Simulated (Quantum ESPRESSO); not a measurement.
# ZnSe (Stilleite): pressure against volume, fitted and tested on a withheld row

System: ZnSe (Stilleite), 1 Zn and 1 Se in the cell, space group F-43m. From the study “ZnSe (Stilleite): a mode Grüneisen parameter, worked out”.

Method: DFT LDA, scalar-relativistic, plane waves, PseudoDojo norm-conserving pseudopotentials (Quantum ESPRESSO 7.5). Settings shared by all rows: cutoff 95 Ry, 8×8×8 k-mesh, fixed occupations, SCF threshold 1.00e-12 Ry.

Each row is one run; the cell is scaled evenly and the fractional positions agree within 0.0002.

The table, with one value held back (times on 4 MPI ranks of Arm Neoverse V1, shared host):

```
volume (Å³/atom)  pressure (GPa)  time
          20.268           5.205  14 s
          20.915           2.392  14 s
          21.562          -0.002  16 s
          22.209               ?  16 s
          22.856          -3.748  17 s
```

Q: Choose a law, fit it, and give the withheld pressure (volume = 22.209 Å³/atom).

**Law.** The bulk modulus is B = −dP/d ln V, and it changes with volume, so the pressure is fitted as a parabola in u = ln(V/21.562). In symbols, P = c0 + c1 u + c2 u², with pressure in GPa.

**Fit.** Least squares on 4 rows gives c0 = -0.0068692, c1 = -73.8759 and c2 = 166.427.

```
volume (Å³/atom)          u  computed      fit  computed − fit
          20.268  -0.061889     5.205   5.2027          0.0023
          20.915  -0.030466     2.392   2.3983         -0.0063
          21.562          0    -0.002  -0.0069          0.0049
          22.856   0.058281    -3.748  -3.7471         -0.0009
```

At V = 21.562, where u = 0, the slope gives B = −dP/d ln V = 73.9 GPa. The fit crosses zero pressure at u = -9.3e-5, V = 21.56 Å³/atom.

**Prediction.** At volume = 22.209 Å³/atom, u = 0.029565, so the law predicts -2.0455 GPa. The computed value is -2.034 GPa, 0.0115 above the prediction (0.6 % of it). The row lies between fitted rows, so this is an interpolation.

[Host names and launcher messages were left out of these logs when they were recorded.]

[Logs are printed without paths, hosts, clocks, repeated set-up lines and the standing remarks that a program may print on its own settings, such as how far it seeks lower states.]

[Hosts, paths, dates, database ids (printed as entryN), source tags and the programs' standing remarks are cut or masked in the printed files.]
